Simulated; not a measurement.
**What CdNi3N (Pm-3m) distorts into**

Wanted: the energy along a soft mode of CdNi3N (Pm-3m) and the structure at the end.

Calculated with an electronic-structure code; DFT PBEsol, scalar-relativistic, plane waves, PAW; PAW set soft_1.

### 1. Set-up

The structure is cubic, space group Pm-3m (No. 221). The conventional cell has a = 3.797 Å, b = 3.797 Å, c = 3.797 Å, α = 90.00°, β = 90.00°, γ = 90.00°. Nearest to Cd lie 12 Ni at 2.68 Å. Nearest to Ni lie 2 N at 1.90 Å. Nearest to N lie 6 Ni at 1.90 Å. Farther neighbours and most contacts between anions are not listed.

### 2. The dispersion

The cell comes from relaxations at this level that are not shown. Stability and thermal properties need the whole zone. Linear response on a 2×2×2 q mesh gives force constants as far as a supercell of that size would.

input.yaml reads:

```yaml
crystal:
  lattice:
    - [3.7969817204, 0.0, 0.0]
    - [0.0, 3.7969817204, 0.0]
    - [0.0, 0.0, 3.7969817204]
  atoms:
    - { symbol: Cd, position: [0.0, 0.0, 0.0] }
    - { symbol: Ni, position: [0.0, 0.5, 0.5] }
    - { symbol: Ni, position: [0.5, 0.0, 0.5] }
    - { symbol: Ni, position: [0.5, 0.5, 0.0] }
    - { symbol: "N", position: [0.5, 0.5, 0.5] }
kpoints:
  mp_grid: { grid: [12, 12, 12] }
hamiltonian:
  xc: pbesol
  pseudopotentials: { kind: paw, paw: { folder: soft_1 }, xc_functional: pbe }
scf:
  occupations: { method: methfessel_paxton, width: 0.2 }
output:
  eigenvalues: true
phonons:
  method: dfpt
  qmesh: [2, 2, 2]
  temperatures: { t_max: 1000, t_step: 50 }
  qpath:
    path:
      - [[0.0, 0.0, 0.0], [0.0, 0.5, 0.0], [0.5, 0.5, 0.0], [0.0, 0.0, 0.0], [0.5, 0.5, 0.5], [0.0, 0.5, 0.0]]
      - [[0.5, 0.5, 0.5], [0.5, 0.5, 0.0]]
    npoints: 10
```

The run is started by

```console
$ dft run input.yaml --threads 4 --pin off --max-ram 10240MiB --backend cpu --events-out ev --progress --plain --runs-dir out
```

Numbers of over 12 decimals in the logs are rounded to 6 here.

Output:

```text
Engine: dft, aarch64-unknown-linux-gnu
Pseudopotentials: kind: paw
Pseudopotential: Cd, paw, valence charge 20, recommended cutoff 420 eV (normal), soft_1/Cd.paw
Pseudopotential: Ni, paw, valence charge 18, recommended cutoff 420 eV (normal), soft_1/Ni.paw
Pseudopotential: N, paw, valence charge 5, recommended cutoff 420 eV (normal), soft_1/N.paw
Functional definition: PBEsol
  exchange = pbesol_x
  correlation = pbesol_c
Crystal: 5 atoms, lattice volume = 54.741 Å³
Basis set: ecut = 420 eV, 1045 PW (Γ), exchange–correlation on 54×54×54 points (8 copies of the dense FFT grid, shifted against one another)
Bands: 48, of which v1, the nominal top of the filled ones, is band 40 counted from 1 (39 counted from 0)
Symmetry: 48 space group operations
k-points: 84 of 1728
Non-local potential: Cd, projectors of the file, l = 0: 3, l = 1: 2, l = 2: 2, l = 3: 1
Non-local potential: Ni, projectors of the file, l = 0: 3, l = 1: 2, l = 2: 3, l = 3: 1
Non-local potential: N, projectors of the file, l = 0: 2, l = 1: 2, l = 2: 1
PAW form: soft (Blöchl's): semilocal exchange-correlation on the pseudo side does not see the compensation charge
PAW frozen core: Cd, regenerated for the run's functional, and the local potential with it (the file was generated under x = pbe(κ = 0.804, μ = 0.219515), c = pbe(β = 0.066725))
PAW frozen core: Ni, regenerated for the run's functional, and the local potential with it (the file was generated under x = pbe(κ = 0.804, μ = 0.219515), c = pbe(β = 0.066725))
PAW frozen core: N, regenerated for the run's functional, and the local potential with it (the file was generated under x = pbe(κ = 0.804, μ = 0.219515), c = pbe(β = 0.066725))
PAW one-centre angular grid: Cd, 590 points (default); XC on 64 Gauss nodes
PAW one-centre angular grid: Ni, 590 points (default); XC on 64 Gauss nodes
PAW one-centre angular grid: N, 110 points (default); XC on 64 Gauss nodes
Initial density: superposition of atomic densities (chi_scale 0.1, normalization cell, long waves kept (reshape's long-wave potential 0.01 eV rms))
Initial wavefunctions: pseudopotential atomic-orbital guess
Functional: x = pbesol(κ = 0.804, μ = 0.123457), c = pbesol(β = 0.046)
SCF iter   1: F=—  HF=-25979.378728 eV  |F-HF|=—  |Δ(HF+E_count)|=         —  Δρ=1.12e-1  dr2=5.22e0  ethr=3.10e-3  ⟨swp⟩=5.7  Hψ=12681  notcnv=0
preconditioner: auto → Kerker (q_TF=auto, 2.900 Å⁻¹)  [metal: Δε(μ)=0.011 eV  Ē_g=10.371 eV  σ=0.200 eV  W_gap=0.04  n_scr=26 (ndim 8)  ℏωp=34.4 eV  f_vac=0.000  D(μ)=2.18/eV (n_scr^D=18)]
SCF iter   2: F=—  HF=-25978.597344 eV  |F-HF|=—  |Δ(HF+E_count)|=   7.81e-1  S|Δr|=    0.00e0  Δρ=4.86e-2  dr2=1.18e0  ethr=3.10e-3  ⟨swp⟩=2.1  Hψ=5683  notcnv=0  defer=208
SCF iter   3: F=—  HF=-25978.310985 eV  |F-HF|=—  |Δ(HF+E_count)|=   2.86e-1  S|Δr|=    0.00e0  Δρ=1.62e-2  dr2=1.67e-1  ethr=1.50e-3  ⟨swp⟩=2.0  Hψ=5479  notcnv=0  defer=208
SCF iter   4: F=—  HF=-25978.281106 eV  |F-HF|=—  |Δ(HF+E_count)|=   2.99e-2  S|Δr|=    0.00e0  Δρ=4.73e-3  dr2=7.12e-3  ethr=2.11e-4  ⟨swp⟩=1.0  Hψ=4716  notcnv=0  defer=202
SCF iter   5: F=—  HF=-25978.281731 eV  |F-HF|=—  |Δ(HF+E_count)|=   6.25e-4  S|Δr|=    0.00e0  Δρ=9.47e-4  dr2=5.70e-4  ethr=9.01e-6  ⟨swp⟩=2.0  Hψ=7154  notcnv=0  defer=202
SCF iter   6: F=—  HF=-25978.281559 eV  |F-HF|=—  |Δ(HF+E_count)|=   1.72e-4  S|Δr|=    0.00e0  Δρ=3.22e-4  dr2=5.07e-5  ethr=7.21e-7  ⟨swp⟩=2.0  Hψ=5664  notcnv=0  defer=202
SCF iter   7: F=—  HF=-25978.281569 eV  |F-HF|=—  |Δ(HF+E_count)|=   9.94e-6  S|Δr|=    0.00e0  Δρ=1.04e-4  dr2=8.31e-6  ethr=6.42e-8  ⟨swp⟩=2.5  Hψ=6768  notcnv=0  defer=202
SCF iter   8: F=—  HF=-25978.281551 eV  |F-HF|=—  |Δ(HF+E_count)|=   1.80e-5  S|Δr|=    0.00e0  Δρ=3.57e-5  dr2=5.33e-7  ethr=1.05e-8  ⟨swp⟩=2.0  Hψ=5245  notcnv=0  defer=202
SCF iter   9: F=—  HF=-25978.281553 eV  |F-HF|=—  |Δ(HF+E_count)|=   1.50e-6  S|Δr|=    0.00e0  Δρ=1.51e-5  dr2=1.30e-7  ethr=6.74e-10  ⟨swp⟩=2.0  Hψ=6109  notcnv=0  defer=202
SCF iter  10: F=—  HF=-25978.281553 eV  |F-HF|=—  |Δ(HF+E_count)|=   3.66e-8  S|Δr|=    0.00e0  Δρ=2.51e-6  dr2=3.95e-9  ethr=1.65e-10  ⟨swp⟩=2.0  Hψ=5451  notcnv=0  defer=202
SCF iter  11: F=—  HF=-25978.281553 eV  |F-HF|=—  |Δ(HF+E_count)|=   1.31e-9  S|Δr|=    0.00e0  Δρ=1.28e-6  dr2=1.03e-9  ethr=5.00e-12  ⟨swp⟩=2.0  Hψ=7046  notcnv=0  defer=202
SCF iter  12: F=—  HF=-25978.281553 eV  |F-HF|=—  |Δ(HF+E_count)|=  1.46e-10  S|Δr|=    0.00e0  Δρ=4.48e-7  dr2=9.93e-11  ethr=1.31e-12  ⟨swp⟩=2.0  Hψ=4556  notcnv=0  defer=202
SCF iter  13: F=—  HF=-25978.281553 eV  |F-HF|=—  |Δ(HF+E_count)|=  3.27e-11  S|Δr|=    0.00e0  Δρ=1.62e-7  dr2=1.51e-11  ethr=1.00e-12  ⟨swp⟩=1.0  Hψ=3825  notcnv=0  defer=202
SCF iter  14: F=-25978.281553 eV  HF=-25978.281553 eV  |F-HF|=0.00e0  |Δ(HF+E_count)|=  3.64e-12  S|Δr|=    0.00e0  Δρ=3.58e-8  dr2=5.34e-13  ethr=1.00e-12  ⟨swp⟩=10.6  Hψ=20620  notcnv=0
SCF 1 converged in 14 iterations: F = -25978.281553 eV  dr2 = 5.34e-13
  greatest PAW one-centre occupation: 1.001 electrons in one spin orbital (limit 2), on the Ni atom at site 1 (counted from 0), in its partial waves of l = 1
phonons: the bands overlap, so this run is a metal and interpolates without the dipole-dipole term. If the crystal is really an insulator or semiconductor, its LO-TO splitting is missing
NSCF: frozen V_eff on 84 k-points
WARN: eigensolver did not converge (k=62): 1 band(s) unlocked after 20 sweeps at ethr=1.66e-12 eV (storage-precision floor; scheduled 1.00e-12 eV) (lowest unlocked band 47, counted from 0; max residual 6.32e-5 eV among the unlocked bands, 6.32e-5 eV over every band; other slots of this pass that fall short are told together in one closing line; warning suppressed until the next SCF loop or pass starts)
WARN: eigensolver did not converge in 2 slots of this pass, the one above among them; of largest residual over every band (k=62): 1 band(s) unlocked (lowest unlocked band 47, counted from 0; max residual 6.32e-5 eV among the unlocked bands, 6.32e-5 eV over every band); of lowest unlocked band (k=62): band 47
NSCF: frozen V_eff on 343 k-points
DFPT response loops at q = (0, 0, 0) (fractional): preconditioner auto → Kerker (q_TF=auto, 2.900 Å⁻¹) (partly filled bands, converged f_vac=0.000); β = 1.00, the filter's whole step (`scf.mixing.beta` (0.50) is not read by the response loops under this deck's `scf.mixing.preconditioner`; to damp them name `kerker` or `kerker_dos`, under which they read `scf.mixing.beta`, and type it under 1.00, their step now; both keys bind the ground state too); Broyden in place of MSR1
NSCF: frozen V_eff on 686 k-points
DFPT response loops at q = (0, 0, -0.5) (fractional): mixed as the last ones told, above
NSCF: frozen V_eff on 686 k-points
DFPT response loops at q = (0, -0.5, -0.5) (fractional): mixed as the last ones told, above
NSCF: frozen V_eff on 686 k-points
DFPT response loops at q = (-0.5, -0.5, -0.5) (fractional): mixed as the last ones told, above
SCF converged after 14 iterations
Stability not checked: this state was not tested for a lower state beside it, because cold or Methfessel-Paxton smearing, or corrected tetrahedra, fill the levels in a way that the test cannot read (fill_not_monotonic; see scf.lower_state_search)
Free energy (F): -25978.281553 eV
Harris-Foulkes:  -25978.281553 eV  (|F-HF|=0.00e0)
Internal energy: -25978.291771 eV  (E = F + TS)
E sigma→0 (E₀):  -25978.284107 eV
Entropy (-TS):   0.010218 eV (2.044 meV/atom)
Fermi energy:    18.008098 eV
--- Per-component energies (eV) ---
  E_band       = -1142.387970
  E_kinetic    = 1594.474057
  E_local      = -11255.540164  (includes V_loc(G=0)·N_el)
  E_nonlocal   = -184.764953
  E_hartree    = 5893.266807
  E_xc         = -552.606105
  E_vxc        = -709.158828  (∫ρ·V_xc dr)
  E_paw        = -9022.593517  (= ΣΔE_a)
  E_vpaw       = -2373.935561  (= ΣTr[D̂ρ^β])
  E_aug_tail   = 0.003832  (compensation charges beyond the density's cutoff)
  E_ewald      = -12451.493656
  E_core_change = 0.961927  (= ΣΔE_core)
  E_smearing   = 0.010218  (= −TS)
  E_closure    = -0.000000  (closes the sum)
  Σ components = -25978.281553   (vs F -25978.281553, Δ=0.00e0)
--- Band table (eV; the first three rows and the last of 84) ---
  k-point 0: bands = [... 36 lower, 17.3796, 17.3796, 17.3796, 17.6045, 19.4638, 21.8793, 21.8793, 21.8793, ... 4 higher]
  k-point 1: bands = [... 36 lower, 17.3797, 17.3830, 17.3830, 17.5792, 19.5134, 21.4854, 21.9750, 21.9750, ... 4 higher]
  k-point 2: bands = [... 36 lower, 17.3798, 17.3939, 17.3939, 17.5047, 19.6523, 20.8327, 22.2343, 22.2343, ... 4 higher]
  k-point 83: bands = [... 36 lower, 17.0977, 17.4091, 17.4091, 17.4091, 19.1065, 19.1065, 19.1065, 21.2502, ... 4 higher]
--- Phonons (Γ-DFPT): 4 representative perturbations + reference (Σ response iterations 16) ---
  ASR residual: 1.199e-5 → 0.000e0 eV/Å²; symmetrization residual: 4.734e-6 eV/Å²
  ASR residual per site (eV/Å²): 4.58e-6 1.19e-5 1.19e-5 1.19e-5 1.20e-5
  Γ frequencies (cm⁻¹): 0.00 0.00 0.00 151.95 151.95 151.95 178.99 178.99 178.99 230.50 230.50 230.50 524.54 524.54 524.54
--- Phonons (arbitrary-q DFPT): 4 irreducible q on the 2×2×2 mesh ---
  q = [0.0000, 0.0000, 0.0000] (star 1, of the zone-centre solve; hermiticity 6.76e-7, symmetrization 2.82e-12): -0.00 -0.00 0.00 151.95 151.95 151.95 178.99 178.99 178.99 230.50 230.50 230.50 524.54 524.54 524.54
  q = [0.0000, 0.0000, -0.5000] (star 3, 9 solved perturbations in 2646 linear systems a pass and spin channel, the states on 343 of 1728 k-point pairs; hermiticity 1.85e-7, symmetrization 2.45e-12): 100.42 100.42 119.96 119.96 140.35 148.55 178.19 189.74 189.74 198.23 198.23 259.96 526.06 526.06 591.17
  q = [0.0000, -0.5000, -0.5000] (star 3, 9 solved perturbations in 2646 linear systems a pass and spin channel, the states on 343 of 1728 k-point pairs; hermiticity 3.74e-7, symmetrization 3.54e-13): 88.47 88.47 127.83 127.83 142.32 149.01 156.41 177.46 189.48 189.48 217.13 298.35 522.29 580.86 580.86
  q = [-0.5000, -0.5000, -0.5000] (star 1, 4 solved perturbations in 931 linear systems a pass and spin channel, the states on 343 of 1728 k-point pairs; hermiticity 1.70e-7, symmetrization 9.48e-12): -58.09 -58.09 -58.09 157.99 157.99 157.99 193.94 193.94 193.94 226.14 226.14 333.21 588.55 588.55 588.55
  sum rule: each row above includes the acoustic sum rule's correction from the zone centre's row sums; it moved no ω² by more than (0.48 cm⁻¹)²
  mesh force constants: q→R imaginary residual 8.74e-18; ASR residual 1.199e-5 → 0.000e0 eV/Å²; symmetrization residual 1.776e-14 eV/Å²
  interpolated dispersion: 62 rows × 15 modes
  density of states and harmonic sums: on the 16×16×16 q-mesh, interpolated from the force constants of a 2×2×2 supercell (no non-analytic term)
  largest difference from the sums on the solved wave vectors: F 1.47e-1 eV, S 2.04e-4 and C_V 5.67e-5 eV/K
  zero-point energy: 0.223533 eV/cell   skipped modes (ω ≤ 0): 32, of them read as no rigid motion or as one in doubt: 29 (9.155e-2 modes/cell left out, lowest -58.09 cm⁻¹)   left out of the sums: 6.15e-3 of the cell's modes: C_V's classical limit lies that fraction below 3 k_B per atom; for a crystal, a wire or a layer, F and S can be off by more, and a phonons.interpolated_qmesh denser along its periods is the remedy for the sampling
```

It took 9.8 min on 4 threads of Arm Neoverse V2, shared host; peak memory 2.4 GiB; 38 min of CPU time.

This run has no spin polarisation, although Ni can carry a moment.

Numbers from this step:

- volume per atom: 10.95 Å³
- gap on the k-mesh: 0 eV
- sum-rule residual before enforcement: 1.20e-5 eV/Å²
- lowest frequency on the path: -58.09 cm⁻¹
- point group: m-3m
- highest frequency on the path or at a solved wavevector: 591.2 cm⁻¹
- highest optical mode at the zone centre (no LO-TO term): 524.5 cm⁻¹
- lowest optical zone-centre mode: 151.9 cm⁻¹
- lowest mode on the q mesh (acoustic modes at Γ apart): -58.09 cm⁻¹

Frequencies (cm⁻¹) solved at each irreducible wavevector; negative means imaginary. Frequencies by wavevector, by row:

| q in reciprocal lattice units | star | mode 1 | mode 2 | mode 3 | mode 4 | mode 13 | mode 14 | mode 15 |
| --- | --- | --- | --- | --- | --- | --- | --- | --- |
| 0 0 0 | 1 | 0 | 0 | 0 | 151.9 | 524.5 | 524.5 | 524.5 |
| 0 0 -0.5 | 3 | 100.4 | 100.4 | 120 | 120 | 526.1 | 526.1 | 591.2 |
| 0 -0.5 -0.5 | 3 | 88.5 | 88.5 | 127.8 | 127.8 | 522.3 | 580.9 | 580.9 |
| -0.5 -0.5 -0.5 | 1 | -58.1 | -58.1 | -58.1 | 158 | 588.5 | 588.5 | 588.5 |

Interpolated from a 2×2×2 q mesh, rough between the solved points. Phonon branches along the path, in cm⁻¹:

| point | branch 1 | branch 2 | branch 3 | branch 4 | branch 12 | branch 13 | branch 14 | branch 15 |
| --- | --- | --- | --- | --- | --- | --- | --- | --- |
| Γ | 0 | 0 | 0 | 152 | 230 | 524 | 524 | 524 |
| halfway | 57 | 57 | 106 | 146 | 238 | 525 | 525 | 556 |
| X | 100 | 100 | 120 | 120 | 260 | 526 | 526 | 591 |
| halfway | 96 | 108 | 112 | 123 | 275 | 524 | 552 | 586 |
| M | 88 | 88 | 128 | 128 | 298 | 522 | 581 | 581 |
| halfway | 75 | 80 | 123 | 150 | 249 | 525 | 554 | 555 |
| Γ | 0 | 0 | 0 | 152 | 230 | 524 | 524 | 524 |
| halfway | 75 | 75 | 141 | 153 | 263 | 553 | 553 | 555 |
| R | -58 | -58 | -58 | 158 | 333 | 588 | 588 | 588 |
| halfway | 64 | 74 | 114 | 147 | 290 | 552 | 554 | 585 |
| X | 100 | 100 | 120 | 120 | 260 | 526 | 526 | 591 |
| jump to R | -58 | -58 | -58 | 158 | 333 | 588 | 588 | 588 |
| halfway | 27 | 27 | 85 | 150 | 313 | 554 | 585 | 585 |
| M | 88 | 88 | 128 | 128 | 298 | 522 | 581 | 581 |

Symmetry leaves 4 wavevectors to solve. The lowest mode among them, the acoustic zeros apart, lies at q = (-0.5, -0.5, -0.5) and is imaginary, 58.1i cm⁻¹, so the energy falls along it.

### 3. The mode frozen in, largest atomic shift 0 Å

The mode followed lies at q = (-0.5, -0.5, -0.5) with frequency 58.1i cm⁻¹ and is 3-fold degenerate, the softest among the wavevectors solved. At small amplitude the distorted cell has space group no. 166 by a symmetry search on the positions. The undistorted cell that holds it gives the zero of energy on the same k mesh.

System of this step: CdNi3N. The structure is cubic, space group Pm-3m (No. 221). Conventional cell: a = 3.797 Å, b = 3.797 Å, c = 3.797 Å, α = 90.00°, β = 90.00°, γ = 90.00°. Nearest to Cd lie 12 Ni at 2.68 Å. Nearest to Ni lie 2 N at 1.90 Å. Nearest to N lie 6 Ni at 1.90 Å. Farther neighbours and most contacts between anions are not listed.

input.yaml reads:

```yaml
crystal:
  lattice:
    - [3.7969817204, 3.7969817204, 0.0]
    - [3.7969817204, 0.0, 3.7969817204]
    - [3.7969817204, 0.0, -3.7969817204]
  atoms:
    - { symbol: Cd, position: [0.0, 0.0, 0.0] }
    - { symbol: Cd, position: [0.0, 0.5, 0.5] }
    - { symbol: Ni, position: [0.5, 0.0, 0.5] }
    - { symbol: Ni, position: [0.5, 0.5, 0.0] }
    - { symbol: Ni, position: [0.0, 0.0, 0.5] }
    - { symbol: Ni, position: [0.0, 0.5, 0.0] }
    - { symbol: Ni, position: [0.5, 0.0, 1.0] }
    - { symbol: Ni, position: [0.5, 0.5, 0.5] }
    - { symbol: "N", position: [0.5, 0.25, 0.75] }
    - { symbol: "N", position: [0.5, 0.75, 0.25] }
kpoints:
  mp_grid: { grid: [10, 10, 10] }
hamiltonian:
  xc: pbesol
  pseudopotentials: { kind: paw, paw: { folder: soft_1 }, xc_functional: pbe }
scf:
  occupations: { method: methfessel_paxton, width: 0.2 }
output:
  forces: true
  stress: true
  eigenvalues: true
```

Output:

```text
[...]
Crystal: 10 atoms, lattice volume = 109.483 Å³
Basis set: ecut = 420 eV, 2109 PW (Γ), exchange–correlation on 72×72×72 points (8 copies of the dense FFT grid, shifted against one another)
Bands: 95, of which v1, the nominal top of the filled ones, is band 79 counted from 1 (78 counted from 0)
Symmetry: 96 space group operations
[...]
k-points: 47 of 1000
[...]
k-point 0: bands = [... 75 lower, 17.3778, 17.4080, 17.4080, 17.4080, 17.6041, 19.1047, 19.1047, 19.1047, ... 12 higher]
  k-point 1: bands = [... 75 lower, 17.3958, 17.4101, 17.5634, 17.5634, 17.5793, 19.1530, 19.1530, 19.3090, ... 12 higher]
  k-point 2: bands = [... 75 lower, 17.4796, 17.4796, 17.5315, 17.8873, 17.8873, 19.3402, 19.3402, 19.6288, ... 12 higher]
  k-point 46: bands = [... 75 lower, 17.1519, 17.6758, 17.7769, 17.8055, 17.9707, 19.0230, 19.7778, 20.3644, ... 12 higher]
[key lines of the parts left out:]
SCF converged after 10 iterations
Free energy (F): -51956.562618 eV
Fermi energy:    18.003830 eV
P = ⅓ Tr σ = -0.0083 GPa (-0.083 kbar)
```

It took 7.8 s on 4 threads; peak memory 0.74 GiB.

Numbers from this step:

```
pressure                         : -0.008262 GPa
energy from the undistorted cell : 0 meV/atom
```

The run ends at a pressure of -0.01 GPa.

### 4. The mode frozen in, largest atomic shift 0.04 Å

The atoms are moved along the unstable eigenvector, the largest shift by 0.04 Å, with the cell fixed.

input.yaml, the sections that differ from step 3:

```yaml
crystal:
  lattice:
    - [3.7969817204, 3.7969817204, 0.0]
    - [3.7969817204, 0.0, 3.7969817204]
    - [3.7969817204, 0.0, -3.7969817204]
  atoms:
    - { symbol: Cd, position: [-0.0060822023, 0.0030411011, 0.0091233034] }
    - { symbol: Cd, position: [0.0060822023, 0.4969588989, 0.4908766966] }
    - { symbol: Ni, position: [0.4928057508, 0.0, 0.5071942492] }
    - { symbol: Ni, position: [0.5071942492, 0.5, -0.0071942492] }
    - { symbol: Ni, position: [0.0, 0.0, 0.5071942492] }
    - { symbol: Ni, position: [0.0, 0.5, -0.0071942492] }
    - { symbol: Ni, position: [0.5071942492, -0.0071942492, 0.9928057508] }
    - { symbol: Ni, position: [0.4928057508, 0.5071942492, 0.5071942492] }
    - { symbol: "N", position: [0.5, 0.25, 0.75] }
    - { symbol: "N", position: [0.5, 0.75, 0.25] }
# kpoints, hamiltonian, scf, output: as in step 3
```

Output:

```text
[...]
Crystal: 10 atoms, lattice volume = 109.483 Å³
Basis set: ecut = 420 eV, 2109 PW (Γ), exchange–correlation on 72×72×72 points (8 copies of the dense FFT grid, shifted against one another)
Bands: 95, of which v1, the nominal top of the filled ones, is band 79 counted from 1 (78 counted from 0)
Symmetry: 12 space group operations
[...]
k-points: 116 of 1000
[...]
k-point 0: bands = [... 75 lower, 17.3856, 17.4007, 17.4007, 17.4094, 17.6031, 19.0848, 19.0966, 19.0966, ... 12 higher]
  k-point 1: bands = [... 75 lower, 17.3859, 17.4120, 17.5628, 17.5628, 17.5786, 19.1454, 19.1454, 19.2915, ... 12 higher]
  k-point 2: bands = [... 75 lower, 17.4702, 17.4702, 17.5317, 17.8874, 17.8874, 19.3337, 19.3337, 19.6079, ... 12 higher]
  k-point 115: bands = [... 75 lower, 17.0989, 17.6858, 17.7225, 17.8304, 18.0998, 19.3791, 19.4775, 20.6613, ... 12 higher]
[key lines of the parts left out:]
SCF converged after 10 iterations
Free energy (F): -51956.566308 eV
Fermi energy:    18.015811 eV
P = ⅓ Tr σ = -0.0108 GPa (-0.108 kbar)
```

Wall time 19 s (4 threads); peak memory 1.1 GiB; 75 s of CPU time.

This step gave:

```
pressure                         : -0.01084 GPa
energy from the undistorted cell : -0.505 meV/atom
```

The energy, extrapolated to zero smearing, is -0.51 meV/atom against the undistorted cell.

The run ends at a pressure of -0.01 GPa, with forces up to 0.056 eV/Å.

### 5. Energy along the mode, all amplitudes (two of the runs are shown above)

An imaginary frequency means negative curvature, so the energy should fall and then rise again as anharmonic terms take over.

This step gave:

```yaml
depth_at_the_lowest_point_sampled: 0.505 meV/atom
largest_atomic_shift_at_that_point: 0.04 Å
```

Table of energy from the parent by largest atomic shift:

| largest atomic shift (Å) | energy from the parent (meV/atom) |
| --- | --- |
| 0.0000 | 0 |
| 0.0400 | -0.505 |
| 0.0800 | 0.007 |
| 0.1400 | 9.23 |

Displacement at unit largest shift by atom:

| atom | x (Å) | y (Å) | z (Å) | size |
| --- | --- | --- | --- | --- |
| Cd1 | 0.577 | -0.577 | -0.577 | 0.999 |
| Cd2 | -0.577 | 0.577 | 0.577 | 0.999 |
| Ni3 | 0.000 | -0.683 | -0.683 | 0.966 |
| Ni4 | 0.000 | 0.683 | 0.683 | 0.966 |
| Ni5 | 0.683 | 0.000 | -0.683 | 0.966 |
| Ni6 | -0.683 | 0.000 | 0.683 | 0.966 |
| Ni7 | -0.683 | 0.683 | 0.000 | 0.966 |
| Ni8 | 0.683 | -0.683 | 0.000 | 0.966 |
| N9 | 0.000 | 0.000 | 0.000 | 0.000 |
| N10 | 0.000 | 0.000 | 0.000 | 0.000 |

The lowest of the steps tried is at 0.04 Å, 0.505 meV/atom below the parent; the bottom of the well need not coincide with a step.

(Continued in part 2 of 3.)

[Logs are printed without paths, hosts, clocks, repeated set-up lines and the standing remarks that a program may print on its own settings, such as how far it seeks lower states.]

[Hosts, paths, dates, database ids (printed as entryN), source tags and the programs' standing remarks are cut or masked in the printed files.]
